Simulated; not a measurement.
# The (110) face of bcc V (6-atom slab): surface electronic structure, part 3 of 4

How far below the vacuum do the levels of the (110) face of bcc V (6-atom slab) lie, and where along the normal do they sit?

DFT, PBE, plane-wave PAW, default files, scalar-relativistic.

So far, work function, upper face (eV): step 3 (relaxing the atoms) 4.69.

## 4. Layer-resolved bands, DOS and potential (continued)

Peaks of A(k,E) at the labelled points: for each region the eleven nearest the zero at most, each over 6 % of that point's highest, and the highest may be left out; weight and spread sum the levels within three half widths or 0.3 eV, so near peaks share levels. Peaks of the spectral function, the first 40 of 89 rows:

| point | weight on | E (eV) | A (1/eV) | weight near the peak | rms spread of levels (eV) |
| --- | --- | --- | --- | --- | --- |
| (½,0) | total | -2.78 | 16.69 | 12 | 0.144 |
| (½,0) | total | -2.28 | 11.37 | 8 | 0.244 |
| (½,0) | total | -1.98 | 6.959 | 6 | 0.158 |
| (½,0) | total | -1.08 | 8.892 | 6 | 0.139 |
| (½,0) | total | 0.14 | 9.124 | 4 | 0.002 |
| (½,0) | top | -2.76 | 6.538 | 4.448 | 0.14 |
| (½,0) | top | -2.3 | 3.16 | 3.313 | 0.29 |
| (½,0) | top | -1.98 | 2.022 | 1.548 | 0.161 |
| (½,0) | top | -1.06 | 2.892 | 2.106 | 0.142 |
| (½,0) | top | -0.88 | 2.815 | 2.106 | 0.142 |
| (½,0) | top | 0.14 | 2.676 | 1.157 | 0.002 |
| (½,0) | middle | -2.94 | 4.983 | 3.1 | 0.13 |
| (½,0) | middle | -2.28 | 5.082 | 3.169 | 0.193 |
| (½,0) | middle | -1.98 | 2.914 | 2.904 | 0.154 |
| (½,0) | middle | -1.12 | 3.171 | 1.786 | 0.107 |
| (½,0) | middle | 0.14 | 3.77 | 1.685 | 0.002 |
| Γ | total | -3.96 | 4.994 | 2 | 0 |
| Γ | total | -3.42 | 6.268 | 4 | 0.108 |
| Γ | total | -3.26 | 6.163 | 4 | 0.108 |
| Γ | total | -1.16 | 9.01 | 4 | 0.043 |
| Γ | total | -0.66 | 7.807 | 8 | 0.164 |
| Γ | total | -0.32 | 13.96 | 8 | 0.164 |
| Γ | total | 0.3 | 21.96 | 14 | 0.119 |
| Γ | top | -5.82 | 1.967 | 0.865 | 0 |
| Γ | top | -4.88 | 1.514 | 0.645 | 0 |
| Γ | top | -3.96 | 1.8 | 0.724 | 0 |
| Γ | top | -3.44 | 2.332 | 1.295 | 0.102 |
| Γ | top | -1.16 | 3.648 | 1.669 | 0.043 |
| Γ | top | -0.34 | 5.375 | 2.79 | 0.131 |
| Γ | top | 0.32 | 6.651 | 4.497 | 0.129 |
| Γ | middle | -5.84 | 0.786 | 0.27 | 0 |
| Γ | middle | -4.88 | 1.616 | 0.709 | 0 |
| Γ | middle | -3.96 | 1.393 | 0.552 | 0 |
| Γ | middle | -3.24 | 2.723 | 1.41 | 0.085 |
| Γ | middle | -1.2 | 1.759 | 0.663 | 0.034 |
| Γ | middle | -0.68 | 3.309 | 2.411 | 0.204 |
| Γ | middle | -0.26 | 3.401 | 2.658 | 0.274 |
| Γ | middle | 0.28 | 8.758 | 5.001 | 0.092 |
| (0,½) | total | -3.08 | 10.82 | 8 | 0.145 |
| (0,½) | total | -2.82 | 11.17 | 8 | 0.145 |

The DOS has structure finer than the step of the table below, so its rows give means over 0.5 eV, whole bins alone (the curve runs from -8.18 to 0.825 eV). Peaks (eV: height): total -2.27: 8.81, -1.07: 13.2, -0.38: 13.3; V 3d -2.27: 7.36, -1.07: 12.5, -0.38: 11.5; V 4s -2.98: 1.64, -0.38: 1.17; V 4p* -0.38: 0.667.

* holds the states left over by the projection beside any projected weight of its own. DOS against E, zero at the Fermi level; means over each step; values in states/eV/cell:

| E (eV) | total | V 3d | V 4s | V 4p* |
| --- | --- | --- | --- | --- |
| -7.0 | 3.3e-5 | 0 | 3.3e-5 | 0 |
| -6.5 | 0.0676 | 9.6e-5 | 0.0668 | 7.2e-4 |
| -6.0 | 0.279 | 0.00166 | 0.272 | 0.00484 |
| -5.5 | 0.491 | 0.00847 | 0.470 | 0.0126 |
| -5.0 | 0.621 | 0.0267 | 0.574 | 0.0202 |
| -4.5 | 0.881 | 0.0721 | 0.777 | 0.0320 |
| -4.0 | 1.15 | 0.185 | 0.921 | 0.0429 |
| -3.5 | 1.92 | 0.639 | 1.22 | 0.0621 |
| -3.0 | 4.69 | 3.02 | 1.57 | 0.0986 |
| -2.5 | 7.61 | 6.06 | 1.38 | 0.175 |
| -2.0 | 6.53 | 5.65 | 0.690 | 0.190 |
| -1.5 | 6.08 | 5.69 | 0.189 | 0.206 |
| -1.0 | 12.2 | 11.5 | 0.309 | 0.390 |
| -0.5 | 12.0 | 10.6 | 0.867 | 0.552 |
| 0.0 | 10.3 | 8.89 | 0.786 | 0.612 |
| 0.5 | 5.58 | 4.73 | 0.415 | 0.434 |

Sums over each group's atoms; a table of it gives point samples, which can step over narrow peaks. DOS of the group against E, zero at the Fermi level; 7 of 10 lines; values in states/eV:

| E (eV) | other layers: V 3d | layer 1: V 3d | layer 3: V 3d | middle: V 3d | layer 2: V 3d | other layers: V 4s | layer 1: V 4s |
| --- | --- | --- | --- | --- | --- | --- | --- |
| -8.12 | 0 | 0 | 0 | 0 | 0 | 0 | 0 |
| -7.72 | 0 | 0 | 0 | 0 | 0 | 0 | 0 |
| -7.33 | 0 | 0 | 0 | 0 | 0 | 0 | 0 |
| -7.12 | 0 | 0 | 0 | 0 | 0 | 0 | 0 |
| -6.72 | 0 | 0 | 0 | 0 | 0 | 1.3e-4 | 3.2e-5 |
| -6.33 | 1.0e-4 | 6.5e-5 | 1.4e-5 | 1.4e-5 | 3.8e-5 | 0.0384 | 0.00918 |
| -5.92 | 7.4e-4 | 4.3e-4 | 1.9e-4 | 1.9e-4 | 3.1e-4 | 0.0779 | 0.0212 |
| -5.72 | 0.00185 | 0.00102 | 6.2e-4 | 6.2e-4 | 8.2e-4 | 0.140 | 0.0440 |
| -5.33 | 0.00372 | 0.00206 | 0.00221 | 0.00221 | 0.00166 | 0.168 | 0.0525 |
| -4.92 | 0.00938 | 0.00559 | 0.00594 | 0.00594 | 0.00380 | 0.195 | 0.0722 |
| -4.53 | 0.0208 | 0.0115 | 0.0127 | 0.0127 | 0.00923 | 0.245 | 0.111 |
| -4.33 | 0.0289 | 0.0146 | 0.0180 | 0.0180 | 0.0143 | 0.278 | 0.121 |
| -3.92 | 0.0721 | 0.0371 | 0.0390 | 0.0390 | 0.0350 | 0.338 | 0.158 |
| -3.52 | 0.167 | 0.0763 | 0.0834 | 0.0834 | 0.0910 | 0.396 | 0.193 |
| -3.12 | 0.696 | 0.245 | 0.432 | 0.432 | 0.451 | 0.516 | 0.232 |
| -2.92 | 1.11 | 0.395 | 0.608 | 0.608 | 0.719 | 0.528 | 0.241 |
| -2.52 | 2.12 | 0.800 | 0.783 | 0.783 | 1.32 | 0.460 | 0.259 |
| -2.12 | 2.13 | 0.990 | 1.04 | 1.04 | 1.14 | 0.303 | 0.191 |
| -1.73 | 1.38 | 0.712 | 0.744 | 0.744 | 0.667 | 0.0795 | 0.0576 |
| -1.52 | 1.50 | 0.733 | 0.606 | 0.606 | 0.766 | 0.0487 | 0.0364 |
| -1.12 | 4.03 | 1.83 | 2.07 | 2.07 | 2.20 | 0.107 | 0.0703 |
| -0.72 | 3.17 | 1.83 | 1.73 | 1.73 | 1.34 | 0.179 | 0.122 |
| -0.33 | 3.65 | 2.29 | 1.94 | 1.94 | 1.36 | 0.411 | 0.276 |
| -0.12 | 2.93 | 1.69 | 1.75 | 1.75 | 1.24 | 0.302 | 0.194 |
| 0.07 | 2.91 | 1.73 | 1.47 | 1.47 | 1.18 | 0.278 | 0.192 |
| 0.28 | 2.39 | 1.48 | 0.977 | 0.977 | 0.910 | 0.218 | 0.153 |
| 0.68 | 1.39 | 0.904 | 0.466 | 0.466 | 0.483 | 0.131 | 0.105 |

This run's widths, added to any smearing of the DOS itself: Gaussian 0.15 eV, Lorentzian 0.2 eV plus 0.05 an eV of depth. Intensity against binding energy, zero at the Fermi level; values in % of the maximum within 13 eV:

| binding energy (eV) | 21.2 eV | 60 eV | 1486.7 eV | 5414.7 eV | 5950 eV |
| --- | --- | --- | --- | --- | --- |
| -1.0 | 2.60 | 2.48 | 2.75 | 2.65 | 2.57 |
| -0.5 | 6.02 | 5.78 | 6.25 | 5.69 | 5.49 |
| 0.0 | 47.7 | 46.0 | 49.3 | 43.8 | 42.2 |
| 0.5 | 99.3 | 99.1 | 98.4 | 81.3 | 77.8 |
| 1.0 | 97.6 | 89.3 | 93.1 | 55.0 | 50.9 |
| 1.5 | 56.4 | 51.7 | 55.0 | 37.7 | 35.5 |
| 2.0 | 51.6 | 46.6 | 57.8 | 62.7 | 61.3 |
| 2.5 | 49.8 | 43.3 | 64.8 | 95.5 | 94.7 |
| 3.0 | 26.9 | 22.3 | 47.0 | 97.6 | 98.0 |
| 3.5 | 9.92 | 8.49 | 27.3 | 76.5 | 77.5 |
| 4.0 | 4.42 | 3.88 | 18.3 | 58.8 | 59.7 |
| 4.5 | 2.44 | 2.14 | 13.8 | 47.5 | 48.3 |
| 5.0 | 1.50 | 1.31 | 10.1 | 36.1 | 36.8 |
| 5.5 | 0.999 | 0.865 | 7.64 | 27.8 | 28.3 |
| 6.0 | 0.690 | 0.597 | 4.80 | 17.5 | 17.8 |
| 6.5 | 0.492 | 0.432 | 2.25 | 7.67 | 7.80 |
| 7.0 | 0.377 | 0.336 | 1.06 | 3.06 | 3.10 |
| 7.5 | 0.307 | 0.275 | 0.698 | 1.82 | 1.84 |
| 8.0 | 0.256 | 0.230 | 0.523 | 1.27 | 1.29 |

Maxima picked by a test of local sharpness, so broad peaks and shoulders can be missing; peaks within 0.45 eV of a curve's cut are left out. Valence peaks, by row:

| photon energy (eV) | binding energy (eV) | height (% of the maximum within 13 eV) | main shell | its share (%) |
| --- | --- | --- | --- | --- |
| 21.2 | 2.25 | 55.68 | V 3d | 99.12 |
| 21.2 | 1 | 98.03 | V 3d | 99.72 |
| 21.2 | 0.45 | 100 | V 3d | 99.46 |
| 60 | 2.25 | 49.39 | V 3d | 99.21 |
| 60 | 0.45 | 100 | V 3d | 99.59 |
| 1487 | 2.35 | 67.28 | V 3d | 71.29 |
| 1487 | 1 | 93.55 | V 3d | 91.85 |
| 1487 | 0.4 | 100 | V 3d | 83.22 |
| 5415 | 2.8 | 100 | V 4s | 88.16 |
| 5415 | 0.35 | 87.69 | V 4s | 65.35 |
| 5950 | 2.8 | 100 | V 4s | 89.87 |
| 5950 | 0.35 | 84.43 | V 4s | 69.11 |

The planar mean, electrostatic potential oscillates, so the rows of the table below give means over windows of 2.06 Å about each position, cut where the curve ends. Its maxima inside the range that stand out by 2 % of the span (Å: eV): 8.2: -2.70, 10.3: -1.55, 12.4: -0.943, 14.4: -1.55, 16.5: -2.70. Its minima: 7.1: -12.9, 9.2: -12.7, 11.3: -12.6, 13.5: -12.6, 15.5: -12.7, 17.6: -12.9.

From the Fermi level. The planar mean, electrostatic potential by z; means over each step:

| z (Å) | planar mean, electrostatic potential (eV) |
| --- | --- |
| 1.03 | 4.69 |
| 3.09 | 4.68 |
| 5.15 | 3.68 |
| 7.21 | -8.28 |
| 9.27 | -8.13 |
| 11.33 | -7.92 |
| 13.39 | -7.92 |
| 15.45 | -8.14 |
| 17.51 | -8.26 |
| 19.57 | 3.71 |
| 21.63 | 4.68 |
| 23.69 | 4.69 |

Shapes are the site's partial DOS without matrix elements, which overweights lines from ligand s bands. The intensity, V L-alpha by emission energy less the core level's binding energy, zero at the Fermi level; read off at these points:

emission energy less the core level's binding energy (eV), intensity, V L-alpha (% of the unpolarised maximum) and a bar:
```
    -8.00        0.3 
    -7.75        0.4 
    -7.50        0.4 
    -7.25        0.4 
    -7.00        0.5 
    -6.75        0.5 
    -6.50        0.6 
    -6.25        0.7 
    -6.00        0.8 
    -5.75        0.9 
    -5.50        1.1 
    -5.25        1.4 
    -5.00        1.7 
    -4.75        2.3 #
    -4.50        3.0 #
    -4.25        4.1 #
    -4.00        6.0 ##
    -3.75        9.3 ###
    -3.50       14.6 ####
    -3.25       22.5 #######
    -3.00       32.6 ##########
    -2.75       43.1 #############
    -2.50       51.7 ################
    -2.25       56.7 #################
    -2.00       59.2 ##################
    -1.75       63.5 ###################
    -1.50       73.1 ######################
    -1.25       86.3 ##########################
    -1.00       96.8 #############################
    -0.75       99.7 ##############################
    -0.50       93.8 ############################
    -0.25       77.8 #######################
     0.00       54.2 ################
     0.25       31.0 #########
     0.50       15.2 ####
     0.75        7.4 ##
     1.00        4.2 #
     1.25        2.9 #
```

Sums over each group's atoms; left-over states aren't shared out by site. Site centres, by row:

| group | element | shell | occupied states | centre of occupied part (eV) | centre up to the window's top (eV) |
| --- | --- | --- | --- | --- | --- |
| layer 1 | V | 4s | 0.8449 | -2.64 | -2.264 |
| layer 1 | V | 3d | 4.022 | -1.221 | -0.883 |
| layer 2 | V | 4s | 0.7911 | -3.315 | -3.124 |
| layer 2 | V | 3d | 4.016 | -1.487 | -1.229 |
| layer 3 | V | 4s | 0.8014 | -3.161 | -2.969 |
| layer 3 | V | 3d | 4.007 | -1.303 | -1.057 |
| middle | V | 4s | 0.8014 | -3.161 | -2.969 |
| middle | V | 3d | 4.007 | -1.303 | -1.057 |
| other layers | V | 4s | 1.636 | -2.966 | -2.663 |
| other layers | V | 3d | 8.038 | -1.354 | -1.048 |

Recipe: projected DOS times atomic cross section and asymmetry factor (unpolarised light, 60° from the beam), occupied states only, Fermi edge at 300 K, a Lorentzian width of 0.2 eV growing by 0.05 eV per eV of binding energy, and a resolution of 0.15 eV. Each atom is damped by exp[−depth/(λ cos θ)], θ = 75° from the normal, λ from the universal curve. Curves are cut 10 eV under the photon energy, above any shell that the free atom's threshold puts out of reach, or at the lower edge of the window: 8.2 eV at 21.2 eV, 8.2 eV at 60 eV, 8.2 eV at 1486.7 eV, 8.2 eV at 5414.7 eV and 8.2 eV at 5950 eV. A star in tables and legends marks shells that hold the states left over by the projection (2.6 % of the filled ones), a stand-in for orbitals that the files don't project on. Matrix elements of the solid and inelastic losses aren't modelled, nor non-dipole terms, which matter above 3 keV.

Share of each shell in the spectrum's area (%), by photon energy:

| shell | 21.2 eV | 60 eV | 1486.7 eV | 5414.7 eV | 5950 eV |
| --- | --- | --- | --- | --- | --- |
| V 4s | 0.9 | 0.8 | 27.9 | 80.8 | 83.4 |
| V 3d | 99.0 | 99.2 | 70.7 | 17.8 | 15.3 |

Cross sections used, in Mb an electron:

| shell | 21.2 eV | 60 eV | 1486.7 eV | 5414.7 eV | 5950 eV |
| --- | --- | --- | --- | --- | --- |
| V 4s | 0.075 | 0.045 | 2.5e-4 | 1.5e-5 | 1.2e-5 |
| V 3d | 2.0 | 1.3 | 1.4e-4 | 7.1e-7 | 4.7e-7 |

Regions along c: top from 14.5 to 21.5 Å, middle from 10.2 to 14.5 Å.

States with weight above 0.08 nearest the zero at (0,½) of the zone, within the window kept, -6.4 to 1.1 eV (levels that the program groups as degenerate share a row):

| E (eV) | weight, total | weight, top | weight, middle | spin |
| --- | --- | --- | --- | --- |
| -1.09 | 2.00 | 0.42 | 1.16 | down |
| -1.09 | 2.00 | 0.42 | 1.16 | up |
| -1.03 | 2.00 | 0.80 | 0.40 | down |
| -1.03 | 2.00 | 0.80 | 0.40 | up |
| -0.98 | 2.00 | 0.75 | 0.50 | down |
| -0.98 | 2.00 | 0.75 | 0.50 | up |
| -0.33 | 2.00 | 0.63 | 0.74 | down |
| -0.33 | 2.00 | 0.63 | 0.74 | up |
| 0.39 | 2.00 | 0.71 | 0.58 | down |
| 0.39 | 2.00 | 0.71 | 0.58 | up |

States with weight above 0.08 nearest the zero at (½,½) of the zone, within the window kept, -6.4 to 1.1 eV (levels that the program groups as degenerate share a row):

| E (eV) | weight, total | weight, top | weight, middle | spin |
| --- | --- | --- | --- | --- |
| -1.09 | 2.00 | 0.42 | 1.16 | down |
| -1.09 | 2.00 | 0.42 | 1.16 | up |
| -1.03 | 2.00 | 0.80 | 0.40 | down |
| -1.03 | 2.00 | 0.80 | 0.40 | up |
| -0.98 | 2.00 | 0.75 | 0.50 | down |
| -0.98 | 2.00 | 0.75 | 0.50 | up |
| -0.33 | 2.00 | 0.63 | 0.74 | down |
| -0.33 | 2.00 | 0.63 | 0.74 | up |
| 0.39 | 2.00 | 0.71 | 0.58 | down |
| 0.39 | 2.00 | 0.71 | 0.58 | up |

The largest force component on a free atom is 0.025 eV/Å, so the atoms are at rest for these settings too. The starting moments died away, so the state found is non-magnetic. At the Fermi level the DOS is 10.28 states/eV a cell, and on the broadened curves V 3d holds 87 % of the total there.

## 5. Constant-energy maps

Analysers record intensity over the zone at fixed energy, so the same weights are taken on a square grid of wave vectors.

input.yaml

```yaml
crystal:
  lattice:
    - [2.6229311405, 0.0, 0.0]
    - [-3.4972415207, 2.4729231946, 0.0]
    - [0.0, 0.0, 24.7080715409]
  atoms:
    - { symbol: V, position: [1.0, 1.0, 0.7071397437], spin: 2.0 }
    - { symbol: V, position: [1.0, 0.5, 0.6278118918], spin: 2.0 }
    - { symbol: V, position: [1.0, 1.0, 0.543338354], spin: 2.0 }
    - { symbol: V, position: [1.0, 0.5, 0.456661646], spin: 2.0 }
    - { symbol: V, position: [1.0, 1.0, 0.3721881082], spin: 2.0 }
    - { symbol: V, position: [1.0, 0.5, 0.2928602563], spin: 2.0 }
magnetization:
  spin_polarized: true
kpoints:
  mp_grid: { grid: [24, 24, 1] }
scf:
  occupations: { method: fermi_dirac, width: 0.05 }
  n_extra_bands: 8
hamiltonian:
  xc: pbe
  pseudopotentials: { kind: paw }
output:
  forces: true
  write_potential: true
  volumetric_format: []
  eigenstates:
    kpoints:
      - [-0.0736877, 0.4193011, 0.0]
      - [0.0157863, 0.3000025, 0.0]
      - [0.1052602, 0.1807039, 0.0]
      - [0.1947342, 0.0614052, 0.0]
      - [0.2842082, -0.0578934, 0.0]
      - [0.3736822, -0.177192, 0.0]
      # [... 305 more points ...]
      - [-0.089474, 0.1192986, 0.0]
      - [0.0, 0.0, 0.0]
    e_range: [-3.0, 1.5]
    unfold:
      supercell_matrix: [[1, 0, 0], [0, 1, 0], [0, 0, 1]]
      layers:
        axis: 3
        edges: [0.13097, 0.414424, 0.414524, 0.585475, 0.585575, 0.86903]
```

Launch:

```bash
$ dft run input.yaml --threads 4 --pin off --max-ram 12288MiB --backend cpu --events-out ev --progress --plain --runs-dir out
```

Numbers of over 12 decimals in the logs are rounded to 6 here.

The program printed:

```text
[...]
Crystal: 6 atoms, lattice volume = 160.264 Å³
Basis set: ecut = 420 eV, 3149 PW (Γ), exchange–correlation on 36×60×360 points (8 copies of the dense FFT grid, shifted against one another)
Bands: 47, of which v1, the nominal top of the filled ones, is band 39 counted from 1 (38 counted from 0)
Symmetry: 8 space group operations
[...]
k-points: 157 of 576
[...]
Starting moments: Σ|m| = 12 μB on 6 of 6 sites
[...]
SCF iter   1: F=—  HF=-17478.024941 eV  |F-HF|=—  |Δ(HF+E_count)|=         —  Δρ=1.12e-1 (↑1.12e-1 ↓7.50e-2)  dr2=5.35e1  dr2_m=1.17e1  M=1.670 μB ∫|m|=1.918 μB  β_m=0.30  ethr=3.10e-3  ⟨swp⟩=8.8  Hψ=76622  notcnv=0
[...]
SCF iter  18: F=-17472.538192 eV  HF=-17472.538192 eV  |F-HF|=1.26e-9  |Δ(HF+E_count)|=  5.13e-10  Δρ=3.86e-7 (↑3.46e-7 ↓3.86e-7)  dr2=1.25e-9  dr2_m=1.70e-11  M=0.000 μB ∫|m|=0.000 μB  ethr=1.00e-12  ⟨swp⟩=11.2  Hψ=98401  notcnv=0
SCF 1 converged in 18 iterations: F = -17472.538192 eV  dr2 = 1.25e-9
[...]
SCF converged after 18 iterations
Magnetization: 0.0000 μB (39.0000 up, 39.0000 down)
Absolute magnetization: 0.0000 μB (∫|ρ↑−ρ↓|, with the PAW one-centre terms)
[...]
Per-site moments (μB) at R_I (Å): [(8.962078658598469e-6, 1.021719), (1.965786031478554e-6, 1.021719), (5.463655490912054e-7, 1.063704), (5.463655490612952e-7, 1.063704), (1.9657860315149504e-6, 1.021719), (8.962078658615896e-6, 1.021719)]
Free energy (F): -17472.538192 eV
[...]
Internal energy: -17472.454046 eV  (E = F + TS)
E sigma→0 (E₀):  -17472.496119 eV
Entropy (-TS):   -0.084146 eV (-14.024 meV/atom)
Fermi energy:    6.205087 eV
[...]
--- Forces (eV/Å), atoms counted from 1 ---
  atom   1  V      0.00000000     0.00000000     0.02507303
  atom   2  V      0.00000000    -0.00000000    -0.01001999
  atom   3  V      0.00000000     0.00000000    -0.24063264
  atom   4  V      0.00000000    -0.00000000     0.24063264
  atom   5  V     -0.00000000    -0.00000000     0.01001999
  atom   6  V     -0.00000000     0.00000000    -0.02507303
  max |Σ_I F_I| component: 1.39e-17 eV/Å
--- Band table (eV; the first three rows and the last of 314) ---
  k-point 0 ↑: bands = [... 35 lower, 5.9515, 6.3857, 6.4450, 6.4747, 6.5170, 6.6065, 6.6565, 6.7481, ... 4 higher]
  k-point 1 ↑: bands = [... 35 lower, 5.9503, 6.3826, 6.3839, 6.4452, 6.5325, 6.6004, 6.6356, 6.8224, ... 4 higher]
  k-point 2 ↑: bands = [... 35 lower, 5.9448, 6.2424, 6.3330, 6.3847, 6.5246, 6.6067, 6.6829, 6.9810, ... 4 higher]
  k-point 156 ↓: bands = [... 35 lower, 5.3647, 6.3431, 6.3466, 7.5251, 7.7299, 7.7389, 7.9731, 8.2484, ... 4 higher]
```

Elapsed: 1.8 min, on 4 threads of Arm Neoverse V2, shared host; peak memory 2.1 GiB.

A(k, E = +0.00 eV), top over kx and ky. Zero: Fermi level; centre [0, 0, 0]; axes [1, 0, 0], [0, 1, 0].

Values in eV⁻¹, 12 rows by 16 columns, each cell a mean:
```
2.71 3.47 2.89 3.78 3.43 3.20 4.63 3.19 3.46 4.92 2.78 3.48 2.93 3.01 3.19 2.19
4.43 4.79 4.05 2.41 2.18 3.53 3.24 4.10 4.25 3.78 1.62 1.78 1.27 2.66 2.03 2.08
3.08 4.40 4.57 2.70 3.52 2.71 3.34 3.00 2.08 2.83 1.50 2.09 1.62 2.42 3.00 4.02
3.96 4.23 3.29 1.43 1.93 1.35 2.85 2.09 2.75 3.44 2.03 3.40 2.53 4.51 5.33 3.95
2.72 2.13 2.51 1.51 1.93 1.57 3.05 3.15 3.82 3.09 3.79 3.09 2.41 4.44 4.13 3.48
2.21 2.85 3.30 2.25 3.46 2.59 4.83 4.26 3.99 4.31 2.91 2.74 3.48 2.80 3.87 3.45
3.45 3.87 2.80 3.48 2.74 2.91 4.31 3.99 4.26 4.83 2.59 3.46 2.25 3.30 2.85 2.21
3.48 4.13 4.44 2.41 3.09 3.79 3.09 3.82 3.15 3.05 1.57 1.93 1.51 2.51 2.13 2.72
3.95 5.33 4.51 2.53 3.40 2.03 3.44 2.75 2.09 2.85 1.35 1.93 1.43 3.29 4.23 3.96
4.02 3.00 2.42 1.62 2.09 1.50 2.83 2.08 3.00 3.34 2.71 3.52 2.70 4.57 4.40 3.08
2.08 2.03 2.66 1.27 1.78 1.62 3.78 4.25 4.10 3.24 3.53 2.18 2.41 4.05 4.79 4.43
2.19 3.19 3.01 2.93 3.48 2.78 4.92 3.46 3.19 4.63 3.20 3.43 3.78 2.89 3.47 2.71
```
Columns: kx (Å⁻¹) from -2.57 to 2.57; rows upwards: ky (Å⁻¹) from -2.57 to 2.57.

[end of part 3 of 4]

[Logs are printed without paths, hosts, clocks, repeated set-up lines and the standing remarks that a program may print on its own settings, such as how far it seeks lower states.]

[Hosts, paths, dates, database ids (printed as entryN), source tags and the programs' standing remarks are cut or masked in the printed files.]

[Maps of the electrostatic potential energy from the program leave out the sawtooth potential of an applied field or a dipole correction, so their vacuum need not be flat; work functions include it.]
